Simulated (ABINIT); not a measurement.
An input for ABINIT 10.8.3 (Mg2Si (Fm-3m)):

```
acell 3*1.0 Angstrom
rprim 
  -0.000000000000 3.175000000000 3.175000000000
  3.175000000000 -0.000000000000 3.175000000000
  3.175000000000 3.175000000000 -0.000000000000
ntypat 2
znucl 12 14
natom 3
typat 1 1 2
xred 
  0.250000000000 0.250000000000 0.250000000000
  0.750000000000 0.750000000000 0.750000000000
  0.000000000000 0.000000000000 0.000000000000
pp_dirpath "pseudos"
pseudos "Mg.upf, Si.upf"
ecut 38
ngkpt 4 4 4
nshiftk 1
shiftk 0 0 0
kptopt 1
chksymbreak 0
istwfk *1
occopt 1
irdwfk 1
optdriver 3
nband 232
ecuteps 6.6
inclvkb 2
awtr 1
symchi 1
indata_prefix "in"
outdata_prefix "out"
tmpdata_prefix "tmp"
```

```sh
OMP_NUM_THREADS=1 mpirun -n 8 abinit run.abi > log
```

Q: How long will it take on 8 MPI ranks of Arm Neoverse V1, shared host, and how much memory?

It took 75 s; on shared hardware allow 37 s to 2.5 min. Peak host memory was 2.9 GiB.

[Paths, hosts, dates, memory and timing lines, banners, echoed tables and standing remarks are left out of the program output.]

[Logs are printed without paths, hosts, clocks, repeated set-up lines and the standing remarks that a program may print on its own settings, such as how far it seeks lower states.]

[Runs of the session that timed out or met a known fault of the program may be left out.]

[Hosts, paths, dates, database ids (printed as entryN), source tags and the programs' standing remarks are cut or masked in the printed files.]

[G0W0 gaps are taken among the corrected bands and points alone; a level outside them can change the order at an edge.]

[Where the unnamed code stands beside ABINIT at settings called matched, ABINIT's density can come from a denser mesh and the files from another edition; pairs whose starting gaps differed by over 0.03 eV were left out, so agreement reads better than it is.]
